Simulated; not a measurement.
The system is GdAl2, space group Fd-3m.

```xyz
6
Lattice="0.0000 3.9422 3.9422 3.9422 0.0000 3.9422 3.9422 3.9422 0.0000" Properties=species:S:1:pos:R:3 pbc="T T T"
Gd    3.9422    3.9422    3.9422
Gd    5.9133    5.9133    5.9133
Al    0.9855    0.9855    0.9855
Al    0.9855    2.9566    2.9566
Al    2.9566    0.9855    2.9566
Al    2.9566    2.9566    0.9855
```

Computed with an electronic-structure code: PBEsol with U = 6 eV on Gd f; plane-wave spin-polarised DFT, collinear, default PAW files, self-consistent single point. Run with cutoff 420 eV, 10×10×10 k-mesh, Fermi-Dirac occupations, smearing width 0.05 eV, search for lower states off, initial order ferro ++, supercell matrix ([1, 0, 0], [0, 1, 0], [0, 0, 1]), start orbitals atoms, PAW set soft 2, starting moments 7 7 0 0 0 0 μB. The run is spin-polarised. Functional: PBEsol with U = 6 eV on Gd f. The cell is a computed entry of a database, at its computed volume; whether it is the phase that this substance takes at low temperature was not checked, so the results belong to this structure alone. The program's own search for lower states was off in the run that this rests on. The 4f shell is half filled, so it carries no orbital moment to first order.

Predict the site moment.

By Hund's rule a half-filled 4f shell holds seven parallel spins, so Gd carries about 7 μB. The site moments add up to 14.48 μB, near the cell's 14.97 μB; the rest lies between the atoms. Symmetry leaves 2 kinds of site among the 6 atoms, and equivalent atoms carry values of equal size. Of the site moment by atom, the largest in size is 7.28 μB, on Gd1.

Site moment by atom:

| atom | site moment (μB) |
| --- | --- |
| Gd1 | 7.28 |
| Gd2 | 7.28 |
| Al3 | -0.02 |
| Al4 | -0.02 |
| Al5 | -0.02 |
| Al6 | -0.02 |

The run (SCF, PBEsol+U, spin-polarised, GdAl2, 6 atoms, k-mesh 10×10×10, cutoff 420 eV) took 9.1 s on 4 threads of Arm Neoverse V2, shared host.

[Logs and program files are shortened in this print: banners, set-up blocks, solver, clock and traceback lines can be left out without a mark of their own.]

[Logs are printed without paths, hosts, clocks, repeated set-up lines and the standing remarks that a program may print on its own settings, such as how far it seeks lower states.]

[Hosts, paths, dates, database ids (printed as entryN), source tags and the programs' standing remarks are cut or masked in the printed files.]

[Where a cell is said to come from a database of computed structures, the database is the Materials Project.]
